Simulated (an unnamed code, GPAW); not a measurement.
## Accuracy in the optics of Li3SCl (model structure)

How far do the settings move the optical read-outs of Li3SCl (model structure)? The structure is a model built here, which may or may not match a known phase. It was built so: All Br replaced by Cl and O replaced by S in the Pm-3m structure of Li3BrO. The cell is first relaxed with the unnamed code.

Method: DFT, PBE, plane-wave PAW (GPAW data sets), scalar-relativistic, RPA, optical limit, in GPAW 26.7.0.

Most raw output is cut from this account.

## (1) The starting structure

The structure is cubic, space group Pm-3m (No. 221). The conventional cell has a = 4.190 Å, b = 4.190 Å, c = 4.190 Å, α = 90.00°, β = 90.00°, γ = 90.00°. Nearest to Cl lie 12 Li at 2.96 Å. S has 6 Li at 2.10 Å nearest. Nearest to Li lie 2 S at 2.10 Å and 4 Cl at 2.96 Å and 8 Li at 2.96 Å. All Br replaced by Cl and O replaced by S in the Pm-3m structure of Li3BrO. Farther neighbours and most contacts between anions are not listed.

Coordinates:

```cif
data_structure
_symmetry_space_group_name_H-M 'Pm-3m'
_symmetry_Int_Tables_number 221
_cell_length_a 4.1905
_cell_length_b 4.1905
_cell_length_c 4.1905
_cell_angle_alpha 90.000
_cell_angle_beta 90.000
_cell_angle_gamma 90.000
_cell_volume 73.59
loop_
_atom_site_label
_atom_site_type_symbol
_atom_site_symmetry_multiplicity
_atom_site_Wyckoff_symbol
_atom_site_fract_x
_atom_site_fract_y
_atom_site_fract_z
_atom_site_occupancy
Cl1 Cl 1 b 0.50000 0.50000 0.50000 1
S1 S 1 a 0.00000 0.00000 0.00000 1
Li1 Li 3 d 0.00000 0.00000 0.50000 1
```

## (2) Relaxation

The structure was built or cut out here, so it is relaxed before any spectrum is computed.

This step: DFT, PBE, plane-wave PAW, default files, scalar-relativistic, relaxation (unnamed code).

Input file input.yaml:

```yaml
crystal:
  lattice:
    - [4.19048842, 0.0, 0.0]
    - [0.0, 4.19048842, 0.0]
    - [0.0, 0.0, 4.19048842]
  atoms:
    - { symbol: Cl, position: [0.5, 0.5, 0.5] }
    - { symbol: S, position: [0.0, 0.0, 0.0] }
    - { symbol: Li, position: [0.0, 0.0, 0.5] }
    - { symbol: Li, position: [0.0, 0.5, 0.0] }
    - { symbol: Li, position: [0.5, 0.0, 0.0] }
kpoints:
  mp_grid: { grid: [5, 5, 5] }
scf:
  occupations: { method: fermi_dirac, width: 0.05 }
hamiltonian:
  xc: pbe
output:
  forces: true
  stress: true
relax:
  f_tol: 0.02
  max_steps: 50
  cell: {}
```

Command:

```console
$ dft run input.yaml --threads 1 --pin off --max-ram 4096MiB --backend cpu --events-out ev --progress --plain --runs-dir out
```

The job ended after 7.4 s (1 thread of Arm Neoverse V1, shared host; peak memory 0.29 GiB).

Step by step:

```
step  energy less that of the first step (eV)  largest force component (eV/Å)  pressure (GPa)  volume (Å³)
   1                                   0.0000                          0.0000           13.50        73.59
   2                                  -0.5583                          0.0000            5.85        83.17
   3                                  -0.7571                          0.0000            1.45        92.34
   4                                  -0.7750                          0.0000            0.25        95.80
   5                                  -0.7756                          0.0000            0.00        96.61
  6*                                  -0.7782                          0.0000            0.06        96.61
   7                                  -0.7782                          0.0000            0.00        96.80
  8*                                  -0.7782                          0.0000            0.00        96.80
```

Relaxation steps marked * repeat the geometry before them on a plane-wave basis chosen anew for their cell, so energy and pressure can jump there.

Forces are held to the 48 operations that the run works with; a distortion that breaks them can't arise in this run.

```
conventional cell, symmetrised  before  after   change
                         a (Å)   4.190  4.591   +9.6 %
                         b (Å)   4.190  4.591   +9.6 %
                         c (Å)   4.190  4.591   +9.6 %
              volume (Å³/atom)   14.72  19.36  +31.5 %
```

Final coordinates:

```
Cl S Li
1.0
     4.59149    0.00000    0.00000
     0.00000    4.59149    0.00000
     0.00000    0.00000    4.59149
Cl S Li
1 1 3
Cartesian
  2.2957 2.2957 2.2957
  0.0000 0.0000 0.0000
  0.0000 0.0000 2.2957
  0.0000 2.2957 0.0000
  2.2957 0.0000 0.0000
```

The relaxation ends with a pressure of 0.00 GPa.

## (3) Ground state

The self-consistent density comes first; it also tells whether there is a gap, which decides the occupations and the need for a Drude term.

This step: DFT, PBE, plane-wave PAW (GPAW data sets), scalar-relativistic, ground state (GPAW 26.7.0).

Input file gs.py:

```python
from ase import Atoms
from ase.dft.bandgap import bandgap
from gpaw import GPAW, PW, FermiDirac

atoms = Atoms(['Cl', 'S', 'Li', 'Li', 'Li'],
              cell=[[4.59148519, 0.00000000, 0.00000000],
                    [0.00000000, 4.59148519, 0.00000000],
                    [0.00000000, 0.00000000, 4.59148519]],
              scaled_positions=[[0.50000000, 0.50000000, 0.50000000],
                                [0.00000000, 1.00000000, 0.00000000],
                                [0.00000000, 0.00000000, 0.50000000],
                                [0.00000000, 0.50000000, 1.00000000],
                                [0.50000000, 0.00000000, 1.00000000]],
              pbc=[True, True, True])
atoms.calc = GPAW(mode=PW(500), xc='PBE', kpts={'size': (5, 5, 5), 'gamma': True},
                  occupations=FermiDirac(0.05), maxiter=150, txt='gs.txt')
print('energy (eV)', atoms.get_potential_energy())
print('Fermi level (eV)', atoms.calc.get_fermi_level())
print('valence electrons', atoms.calc.get_number_of_electrons())
print('gap (eV)', bandgap(atoms.calc, output=None)[0])
print('direct gap (eV)', bandgap(atoms.calc, direct=True, output=None)[0])
atoms.calc.write('gs.gpw')
```

Command:

```console
$ OMP_NUM_THREADS=1 python gs.py
```

Read-outs, printed or worked out from the files:

| Item | Value |
| --- | --- |
| energy | -18.43 eV |
| Fermi energy | 1.641 eV |
| gap on the k-mesh | 4.152 eV |
| direct gap on the mesh | 4.454 eV |
| electrons | 16 |

There is a gap, 4.15 eV on this mesh (points off the mesh can give less), so no carriers' term is needed.

## (4) Bands for the response

The response needs many more empty bands than the density does.

This step: DFT, PBE, plane-wave PAW (GPAW data sets), scalar-relativistic, bands at fixed density (GPAW 26.7.0).

Input file nscf.py:

```python
from ase.dft.bandgap import bandgap
from gpaw import GPAW, FermiDirac

calc = GPAW('gs.gpw').fixed_density(kpts={'size': (6, 6, 6), 'gamma': True}, nbands=47, convergence={'bands': 41},
                                    occupations=FermiDirac(0.001), txt='nscf.txt')
print('gap (eV)', bandgap(calc, output=None)[0])
print('direct gap (eV)', bandgap(calc, direct=True, output=None)[0])
print('top band over the Fermi level (eV)', min(calc.get_eigenvalues(kpt=k)[40] for k in range(len(calc.get_ibz_k_points()))) - calc.get_fermi_level())
calc.write('full.gpw', mode='all')
```

Command:

```console
$ OMP_NUM_THREADS=1 python nscf.py
```

This step gave:

```
gap on the k-mesh      : 4.115 eV
direct gap on the mesh : 4.180 eV
```

## (5) Dielectric function, RPA

Local fields let the induced charge screen the field inside the cell, which as a rule lowers ε, most along directions where the density is uneven.

This step: DFT, PBE, plane-wave PAW (GPAW data sets), scalar-relativistic, RPA, optical limit (GPAW 26.7.0).

Input file df.py:

```python
from gpaw.response.df import DielectricFunction

df = DielectricFunction('full.gpw', frequencies={'type': 'nonlinear', 'domega0': 0.03, 'omega2': 8},
                        ecut=30,
                        eta=0.2,
                        nbands=41,
                        txt='df.txt')
for direction in ['x']:
    df.get_dielectric_function(xc='RPA', direction=direction, filename=f'df_{direction}.csv')
```

Command:

```console
$ OMP_NUM_THREADS=1 python df.py
```

This step gave:

```
electronic dielectric constant ε∞, mean over x, y and z (by symmetry where fewer were run) : 2.864
```

The Im ε, E ∥ x has structure finer than the step of the table below, so its rows give means over 0.5 eV, whole bins alone (the curve runs from 0 to 15.0 eV). Peaks (eV: height): 5.77: 3.55, 8.09: 3.35, 10.45: 2.07.

Sum at mesh points, not converged in k; values under the direct gap are tails of Lorentzian lines. Im ε, E ∥ x against photon energy; means over each step:

```
photon energy (eV)  Im ε, E ∥ x
               0.5      0.00738
               1.0       0.0154
               1.5       0.0249
               2.0       0.0371
               2.5       0.0545
               3.0       0.0825
               3.5        0.139
               4.0        0.335
               4.5        0.877
               5.0         2.40
               5.5         3.08
               6.0         2.92
               6.5         1.97
               7.0         2.56
               7.5         2.76
               8.0         3.13
               8.5         2.87
               9.0         2.18
               9.5         1.61
              10.0         1.75
              10.5         2.00
              11.0         1.62
              11.5         1.27
              12.0         1.25
              12.5         1.43
              13.0         1.17
              13.5         1.08
              14.0        0.955
              14.5        0.749
```

## (6) Local-field cutoff, 20 eV

Local fields come from the short-wavelength part of the response; the cutoff sets how many plane waves describe it.

Edit df.py of step 5 so:

```diff
@@ -3,3 +3,3 @@
 df = DielectricFunction('full.gpw', frequencies={'type': 'nonlinear', 'domega0': 0.03, 'omega2': 8},
-                        ecut=30,
+                        ecut=20,
                         eta=0.2,
```

Command:

```console
$ OMP_NUM_THREADS=1 python df.py
```

Numbers from this step:

* electronic dielectric constant ε∞, mean over x, y and z (by symmetry where fewer were run): 2.867

The local-field cutoff is low, so local fields may not be converged.

The Im ε has structure finer than the step of the table below, so its rows give means over 0.5 eV, whole bins alone (the curve runs from 0 to 15.0 eV). Peaks (eV: height): base run 5.77: 3.55, 8.09: 3.35, 10.45: 2.07; local-field cutoff, 20 eV 5.77: 3.54, 8.03: 3.22, 10.45: 2.21.

The runs together. Im ε against photon energy; means over each step:

```
photon energy (eV)  base run  local-field cutoff, 20 eV
               0.5   0.00738                    0.00738
               1.0    0.0154                     0.0154
               1.5    0.0249                     0.0249
               2.0    0.0371                     0.0371
               2.5    0.0545                     0.0545
               3.0    0.0825                     0.0825
               3.5     0.139                      0.139
               4.0     0.335                      0.335
               4.5     0.877                      0.876
               5.0      2.40                       2.40
               5.5      3.08                       3.07
               6.0      2.92                       2.90
               6.5      1.97                       1.99
               7.0      2.56                       2.64
               7.5      2.76                       2.76
               8.0      3.13                       3.04
               8.5      2.87                       2.74
               9.0      2.18                       2.19
               9.5      1.61                       1.64
              10.0      1.75                       1.86
              10.5      2.00                       2.12
              11.0      1.62                       1.65
              11.5      1.27                       1.21
              12.0      1.25                       1.22
              12.5      1.43                       1.39
              13.0      1.17                       1.15
              13.5      1.08                       1.05
              14.0     0.955                      0.930
              14.5     0.749                      0.724
```

ε∞ hardly moves (2.864 to 2.867).

## (7) Another setting tried

In this try the input is made faulty on purpose, to show what that does.

Input file df.py:

```python
from gpaw.response.df import DielectricFunction

df = DielectricFunction('full.gpw', frequencies={'type': 'nonlinear', 'domega0': 0.03, 'omega2': 8},
                        ecut=30,
                        eta=0.2,
                        nbands=9,
                        txt='df.txt')
for direction in ['x']:
    df.get_dielectric_function(xc='RPA', direction=direction, filename=f'df_{direction}.csv')
```

Command:

```console
$ OMP_NUM_THREADS=1 python df.py
```

The run finished. A setting was moved off its sound value on purpose, so it serves as a test and not as the result.

The fault put into the input: too few bands in the response.

The cure is to go back to the base run's input.

ε∞ goes from 2.86 to 1.79.

The Im ε has structure finer than the step of the table below, so its rows give means over 0.5 eV, whole bins alone (the curve runs from 0 to 15.0 eV). Peaks (eV: height): sound run 5.77: 3.55, 8.09: 3.35, 10.45: 2.07; this run 5.82: 4.11.

The runs together. Table of Im ε by photon energy; means over each step:

```
photon energy (eV)  sound run  this run
               0.5    0.00738   0.00535
               1.0     0.0154    0.0113
               1.5     0.0249    0.0186
               2.0     0.0371    0.0284
               2.5     0.0545    0.0433
               3.0     0.0825    0.0689
               3.5      0.139     0.124
               4.0      0.335     0.324
               4.5      0.877     0.879
               5.0       2.40      2.55
               5.5       3.08      3.43
               6.0       2.92      3.41
               6.5       1.97      1.37
               7.0       2.56     0.648
               7.5       2.76     0.314
               8.0       3.13     0.119
               8.5       2.87    0.0648
               9.0       2.18    0.0430
               9.5       1.61    0.0309
              10.0       1.75    0.0233
              10.5       2.00    0.0182
              11.0       1.62    0.0146
              11.5       1.27    0.0120
              12.0       1.25   0.00996
              12.5       1.43   0.00841
              13.0       1.17   0.00719
              13.5       1.08   0.00624
              14.0      0.955   0.00554
              14.5      0.749   0.00540
```

(Continued in part 2 of 2.)

[Machine, clock and banner lines and Python warnings are left out of the logs.]

[Logs are printed without paths, hosts, clocks, repeated set-up lines and the standing remarks that a program may print on its own settings, such as how far it seeks lower states.]

[Hosts, paths, dates, database ids (printed as entryN), source tags and the programs' standing remarks are cut or masked in the printed files.]
